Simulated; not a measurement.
# CdS (Greenockite, P6_3mc): mode 7 A1 against volume, fitted and tested on a withheld row

The database entry behind the starting cell differs from later determinations by our own check (about 0.35 % long), so it need not match the best structure at ambient conditions.

System: CdS (Greenockite, P6_3mc), 2 S and 2 Cd in the cell. From the study “Phonons of CdS (Greenockite, P6_3mc) against volume”.

Method: DFT PBE, scalar-relativistic, plane waves, PAW; PAW set soft_1. Settings shared by all rows: cutoff 420 eV. With the field response the log warns that the k mesh is coarse for the force constants too, so the frequencies are to be taken as unconverged. These are harmonic frequencies at zero temperature: anharmonic shifts, linewidths and thermal expansion are left out. Only the zone centre was solved, so an instability at another wavevector cannot show here.

Without the LO-TO term; each mode is tracked from rest by its pattern, and modes that stay within 0.3 cm⁻¹ of each other stand once; shape and atoms are relaxed in each cell where symmetry leaves them free.

Computed values, one withheld:

```tsv
volume (Å³/atom)	mode 7 A1 (cm⁻¹)
23.44	257.92
23.961	247.77
24.482	237.98
25.002	228.89
25.523	219.98
25.784	215.77
26.044	211.57
26.565	?
27.086	195.54
27.607	187.89
```

Choose a law, fit it, and give the withheld mode 7 A1 (volume = 26.565 Å³/atom).

**Law.** A mode obeys ln ω = const − γ ln V where its Grüneisen parameter γ is constant; over this range γ drifts, so a cubic in u = ln(V/25.784) is fitted. In symbols, ln ω = c0 + c1 u + c2 u² + c3 u³, with mode 7 A1 in cm⁻¹.

**Fit.** Least squares on 9 rows gives c0 = 5.3741, c1 = -1.9404, c2 = -0.99398 and c3 = -3.0643.

```tsv
volume (Å³/atom)	ln ω	computed	fit	computed − fit
23.44	5.5526	257.92	257.924	-0.004
23.961	5.5125	247.77	247.707	0.063
24.482	5.4722	237.98	238.031	-0.051
25.002	5.4332	228.89	228.836	0.054
25.523	5.3935	219.98	220.025	-0.045
25.784	5.3742	215.77	215.746	0.024
26.044	5.3546	211.57	211.564	0.006
27.086	5.2758	195.54	195.534	0.006
27.607	5.2359	187.89	187.903	-0.013
```

At u = 0 the slope gives γ = −c1 = 1.94, and γ changes by −2 c2 = 1.99 per unit of ln V.

**Prediction.** At volume = 26.565 Å³/atom, the fit gives ln ω = 5.3152, so the law predicts 203.412 cm⁻¹. The computed value is 203.43 cm⁻¹, 0.018 above the prediction (under 0.1 % of it). The row lies between fitted rows, so this is an interpolation.

Wall times in the study that this comes from, which may hold more runs than are used here (PBE, CdS, 4 atoms, cutoff 420 eV), all on 4 threads of Intel Xeon Platinum 8259CL at 2.50GHz (Skylake/Cascade Lake), shared host:

| run | k-mesh | runs | wall time |
| --- | --- | --- | --- |
| cell relaxation | 9×9×4 | 1 | 17 s |
| cell relaxation | 15×15×8 | 10 | 21 to 36 s each |
| DFPT phonons and Raman tensors | 15×15×8 | 1 | 21 min |
| DFPT phonons | 15×15×8 | 9 | 5.8 to 6.7 min each |

[Logs are printed without paths, hosts, clocks, repeated set-up lines and the standing remarks that a program may print on its own settings, such as how far it seeks lower states.]

[Hosts, paths, dates, database ids (printed as entryN), source tags and the programs' standing remarks are cut or masked in the printed files.]
